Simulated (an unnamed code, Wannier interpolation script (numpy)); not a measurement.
# HfTc: Hall response under strain, part 2 of 2

Aim: follow the Hall conductivities of HfTc as the cell is strained.

unnamed code; PBE, plane waves, spinors with spin–orbit coupling; Wannier interpolation.

So far. Step 7 (Sums over the zone): The model follows the run's bands within 1.5 eV of the Fermi energy to 27 meV r.m.s. and 118 meV at worst, inside the 50 and 400 meV that were set as limits. Step 7 (Sums over the zone): On the meshes from coarse to fine the spin Hall component z:xy at 300 K reads -266, -271 and -265 (hbar/e) S/cm. The last step changes it by about 2 %, so at the Fermi energy the sum has settled for this model.

**8. Self-consistent run, the unnamed code**

Level of this step: PBE plane-wave DFT on spinors with spin-orbit coupling, PAW potentials (unnamed code).

The cell is changed (volume strain +0.060, counted from the unstrained cell), and the chain is run anew.

The cell differs from the one that the last finished run ended in (c 3.139 → 3.334 Å; other edges change by under 0.2 %).

File input.yaml:

```yaml
crystal:
  lattice:
    - [3.33413393, 0.0, 0.0]
    - [0.0, 3.33413393, 0.0]
    - [0.0, 0.0, 3.33413393]
  atoms:
    - { symbol: Hf, position: [0.0, 0.0, 0.0] }
    - { symbol: Tc, position: [0.5, 0.5, 0.5] }
kpoints:
  mp_grid: { grid: [6, 6, 6] }
  band_path:
    path:
      - [0.0, 0.0, 0.0]
      - [0.0, 0.5, 0.0]
      - [0.5, 0.5, 0.0]
      - [0.0, 0.0, 0.0]
      - [0.5, 0.5, 0.5]
      - [0.0, 0.5, 0.0]
    npoints: 15
scf:
  occupations: { method: fermi_dirac, width: 0.05 }
  n_extra_bands: 27
  max_iter: 120
hamiltonian:
  xc: pbe
magnetization:
  noncollinear: true
  spin_orbit: true
output:
  write_bands: true
  eigenvalues: true
checkpoint:
  write: ck
```

Run with:

```sh
$ dft run input.yaml --threads 2 --pin off --max-ram 5120MiB --backend cpu --events-out ev --progress --plain --runs-dir out
```

Numbers of over 12 decimals in the logs are rounded to 6 here.

Output:

```text
[...]
Crystal: 2 atoms, lattice volume = 37.064 Å³
Basis set: ecut = 500 eV, 925 PW (Γ)
Bands: 68, of which v1, the nominal top of the filled ones, is band 41 counted from 1 (40 counted from 0)
Symmetry: 48 space group operations + 48 with time reversal
[...]
k-points: 20 of 216
Projection manifold: j_resolved (fully-relativistic pseudo-atomic orbitals)
[...]
k-point 0: bands = [... 37 lower, 19.7374, 19.7374, 19.7374, 19.9363, 19.9363, 23.1584, 23.1584, 23.1584, ... 23 higher]
  k-point 1: bands = [... 37 lower, 19.6627, 19.7707, 19.7707, 20.0152, 20.0152, 22.5037, 22.5037, 23.3315, ... 23 higher]
  k-point 2: bands = [... 37 lower, 19.5626, 19.7441, 19.7441, 20.3847, 20.3847, 21.0759, 21.0759, 22.7041, ... 23 higher]
  k-point 19: bands = [... 37 lower, 19.1903, 19.2640, 19.2640, 19.2640, 19.2640, 21.6874, 21.6874, 21.6874, ... 23 higher]
[key lines of the parts left out:]
SCF converged after 9 iterations
Magnetization: |M| = 0.0000 μB,  M = (+0.0000, +0.0000, +0.0000) μB
Free energy (F): -21139.334109 eV
Fermi energy:    19.935856 eV
```

The job ended after 45 s (2 threads of Arm Neoverse N1, shared host; peak memory 0.55 GiB).

This step gave:

```yaml
fermi_energy: 19.94 eV
```

The run, held to time reversal, converged; its Fermi energy lies at 19.94 eV on this program's zero.

**9. The Wannier set**

The Wannier step is made anew for this run.

Trial orbitals: Hf 6s, Hf 6p, Hf 5d, Tc 5s, Tc 5p and Tc 4d (36 spinor functions). The windows are counted from the Fermi energy of the run before: outer to 35.5 eV above it, frozen to 3.0 eV.

input.yaml, the sections that differ from step 8:

```yaml
kpoints:
  mp_grid: { grid: [6, 6, 6] }
checkpoint:
  read: ck
output:
  wannier:
    kmesh: [4, 4, 4]
    projections:
      - { species: Hf, l: s, shell: 6 }
      - { species: Hf, l: p, shell: 6 }
      - { species: Hf, l: d, shell: 5 }
      - { species: Tc, l: s, shell: 5 }
      - { species: Tc, l: p, shell: 5 }
      - { species: Tc, l: d, shell: 4 }
    seedname: w
    disentanglement: { window: [13.12, 55.46], frozen_window: [13.12, 22.94] }
# crystal, scf, hamiltonian, magnetization: as in step 8
```

Output:

```text
[...]
Crystal: 2 atoms, lattice volume = 37.064 Å³
Basis set: ecut = 500 eV, 925 PW (Γ)
Bands: 68, of which v1, the nominal top of the filled ones, is band 41 counted from 1 (40 counted from 0)
Symmetry: 48 space group operations + 48 with time reversal
[...]
k-points: 20 of 216
Projection manifold: j_resolved (fully-relativistic pseudo-atomic orbitals)
[...]
k-point 0: bands = [... 37 lower, 19.7374, 19.7374, 19.7374, 19.9363, 19.9363, 23.1584, 23.1584, 23.1584, ... 23 higher]
  k-point 1: bands = [... 37 lower, 19.6626, 19.7707, 19.7707, 20.0152, 20.0152, 22.5037, 22.5037, 23.3315, ... 23 higher]
  k-point 2: bands = [... 37 lower, 19.5626, 19.7441, 19.7441, 20.3847, 20.3847, 21.0759, 21.0759, 22.7041, ... 23 higher]
  k-point 19: bands = [... 37 lower, 19.1903, 19.2640, 19.2640, 19.2640, 19.2640, 21.6874, 21.6874, 21.6874, ... 23 higher]
[key lines of the parts left out:]
SCF converged after 2 iterations
Magnetization: |M| = 0.0000 μB,  M = (+0.0000, +0.0000, +0.0000) μB
Free energy (F): -21139.334109 eV
Fermi energy:    19.935853 eV
```

The job ended after 79 s (2 threads; peak memory 0.83 GiB).

The run warns that some states missed the solver's threshold; the test on the path below shows whether that reached the model.

The run wrote the overlaps, projections and energies for the next step.

**10. Sums over the zone**

The script again builds its own model from the overlaps and sums it.

File berry.in:

```
seed = w
model = projections
fermi_energy = 19.93586
temperature = 300
threads = 2
electrons = 11
meshes = 20 20 20  40 40 40  64 64 64
reduce_mesh = true
outer_window = 13.12 55.11
frozen_window = 13.12 22.94
subspace_iterations = 15
spread_steps = 150
start = atomic
l_leaves_out = 2 5  # p shells of the metals
broadening = 0.2
bands_file = bands.tsv
path = 0 0 0  0 0.5 0  0.5 0.5 0  0 0 0  0.5 0.5 0.5  0 0.5 0
check_window = 1.5
```

Run with:

```sh
$ python berry.py berry.in
```

Output:

```text
Wannier interpolation of Berry-phase quantities

 bands 102, functions 36, k-points 64 (4 4 4), neighbours 6
 states in the outer window: 60 to 70; frozen: 12 to 20
 subspace: Omega_I = 35.9765 A^2 after 15 iterations; least singular value of the projections 4.75e-02; spread descent 143 steps; share on the trial orbitals 0.9860
 total spread 43.4123 A^2
   n      centre (A)                     spread (A^2)
   1    0.9371   -0.0005    0.0000     1.3648
   2    0.0002    0.9371    0.0000     1.3648
   3    0.0000    0.0000    0.9372     1.3648
   4    0.0000    0.0000   -0.9372     1.3648
   5   -0.9372   -0.0006    0.0000     1.3648
   6    0.9371    0.0000    0.0000     1.3647
[...]
sums are averaged over 96 operations of the point group (48 with time reversal)
 Fermi level of the model for 11 electrons at 300 K: 19.9780 eV (+42 meV from the typed one)

 bands on the path within 1.5 eV of the Fermi level: miss against the run's own, r.m.s. 26.7 meV, largest 107 meV (946 levels)
 model ready after 31 s

 anomalous Hall conductivity at the Fermi level (S/cm)
   mesh            T = 0: yz          zx          xy    |  T: yz          zx          xy       seconds   points summed
   20   20   20          0.0         0.0         0.0  |         0.0         0.0         0.0      23.4      8000
   40   40   40          0.0         0.0         0.0  |         0.0         0.0         0.0      10.6      3584
   64   64   64          0.0         0.0         0.0  |         0.0         0.0         0.0      30.4     10560
 mesh 20 20 20: spin Hall z:xy x:yz y:zx     -52.0     -52.0     -52.0; orbital    2611.1    2611.1    2611.1; Nernst   0.000   0.000   0.000
 mesh 40 40 40: spin Hall z:xy x:yz y:zx     -54.9     -54.9     -54.9; orbital    2616.1    2616.1    2616.1; Nernst   0.000   0.000   0.000
 mesh 64 64 64: spin Hall z:xy x:yz y:zx     -55.4     -55.4     -55.4; orbital    2618.2    2618.2    2618.2; Nernst   0.000   0.000   0.000
 largest part removed by the averaging on the shifted mesh 20 20 20 (noise of model and mesh): ahc 1, shc 5, ohc 8

 at the Fermi level, T = 300 K: states below 11.000, density of states 1.726 /eV a cell
[...]
plasma energies xx yy zz (eV):    6.695    6.695    6.695
[...]
spin Hall conductivity ((hbar/e) S/cm); rows current, columns field
   x         0.0        0.0        0.0
             0.0        0.0      -55.4
             0.0       55.4        0.0
   y         0.0        0.0       55.4
             0.0        0.0        0.0
           -55.4        0.0        0.0
   z         0.0      -55.4        0.0
            55.4        0.0        0.0
             0.0        0.0        0.0
 orbital (atom-centred) Hall conductivity ((hbar/e) S/cm); rows current, columns field
   x         0.0        0.0        0.0
             0.0        0.0     2618.2
             0.0    -2618.2        0.0
   y         0.0        0.0    -2618.2
             0.0        0.0        0.0
          2618.2        0.0        0.0
   z         0.0     2618.2        0.0
         -2618.2        0.0        0.0
             0.0        0.0        0.0
[...]
done after 95 s
```

Run time: 96 s. Hardware: 2 threads; peak memory 0.45 GiB.

Counting electrons on the dense mesh moves the Fermi energy by +42 meV from the typed one; the mesh and smearing of the self-consistent run and the miss of the model all enter. All sums of the script use the moved value.

The model follows the run's bands within 1.5 eV of the Fermi energy to 27 meV r.m.s. and 107 meV at worst, inside the 50 and 400 meV that were set as limits.

On the meshes from coarse to fine the spin Hall component z:xy at 300 K reads -52, -55 and -55 (hbar/e) S/cm. The last step changes it by under 1 %, so at the Fermi energy the sum has settled for this model.

**11. Side by side**

```csv
run,spin Hall conductivity ((hbar/e) S/cm),"miss along the path near the Fermi energy, r.m.s. (eV)",core-minutes
unstrained,-78,0.0334,6.5
axial strain -0.040,-265,0.0271,9.0
volume strain +0.060,-55,0.0267,7.3
```

The runs together, line z:xy. Table of spin Hall conductivity, z:xy by shift of the Fermi energy, zero at the neutral filling; values in (hbar/e) S/cm:

| shift of the Fermi energy (eV) | unstrained | axial strain -0.040 | volume strain +0.060 |
| --- | --- | --- | --- |
| -1.50 | -149 | -162 | 149 |
| -1.40 | -253 | -151 | 185 |
| -1.30 | -332 | -178 | 99.3 |
| -1.20 | -428 | -249 | -63.7 |
| -1.10 | -498 | -468 | -324 |
| -1.00 | -623 | -370 | -486 |
| -0.90 | -369 | -99.2 | -492 |
| -0.80 | 145 | 151 | -17.7 |
| -0.65 | 604 | 340 | 674 |
| -0.55 | 624 | 350 | 798 |
| -0.45 | 398 | 299 | 641 |
| -0.35 | 51.6 | 169 | 222 |
| -0.25 | -74.8 | -1.8 | -3.4 |
| -0.15 | -101 | -179 | -73 |
| -0.05 | -98.2 | -289 | -77.4 |
| 0.00 | -77.5 | -265 | -55.4 |
| 0.05 | -55.8 | -212 | -26.8 |
| 0.15 | -26.4 | -86.2 | 15 |
| 0.25 | -1.1 | -4 | 48.4 |
| 0.35 | 28.6 | 57.4 | 73.9 |
| 0.45 | 63.8 | 120 | 104 |
| 0.55 | 85.6 | 143 | 118 |
| 0.65 | 70.9 | 119 | 105 |
| 0.80 | 67.6 | 100 | 104 |
| 0.90 | 72.1 | 103 | 108 |
| 1.00 | 78 | 109 | 114 |
| 1.10 | 84.6 | 118 | 120 |
| 1.20 | 92.6 | 131 | 129 |
| 1.30 | 102 | 153 | 142 |
| 1.40 | 114 | 191 | 160 |
| 1.50 | 131 | 262 | 181 |

The three components z:xy, x:yz and y:zx, in (ħ/e) S/cm:

```csv
run,z:xy,x:yz,y:zx
unstrained,-78,-78,-78
axial strain -0.040,-265,-160,-190
volume strain +0.060,-55,-55,-55
```

**12. Results**

| Quantity | Value |
| --- | --- |
| spin Hall conductivity z:xy, unstrained | -78 (hbar/e) S/cm |
| spin Hall conductivity z:xy, axial strain -0.040 | -265 (hbar/e) S/cm |
| spin Hall conductivity z:xy, volume strain +0.060 | -55 (hbar/e) S/cm |

**Reading.** The component that moves most, z:xy, spans -265 to -55 (ħ/e) S/cm over the 3 runs whose values stand. Atoms moved with the cell and were not relaxed. The key l_leaves_out is set in some of the runs alone, so the orbital Hall values in their logs rest on different operators. Some of the Wannier steps also ran the program's own minimisation, which adds to their cost and isn't used in the sums. Axial strain changes the main axis by the stated share at fixed volume. Only the intrinsic part is computed; wherever there are carriers, scattering adds side-jump and skew parts of either sign.

[Logs and program files are shortened in this print: banners, set-up blocks, solver, clock and traceback lines can be left out without a mark of their own.]

[Logs are printed without paths, hosts, clocks, repeated set-up lines and the standing remarks that a program may print on its own settings, such as how far it seeks lower states.]

[Hosts, paths, dates, database ids (printed as entryN), source tags and the programs' standing remarks are cut or masked in the printed files.]

[Where a cell is said to come from a database of computed structures, the database is the Materials Project.]

[Lattice constants of own cells that a recipe calls measured were typed without a cited source.]
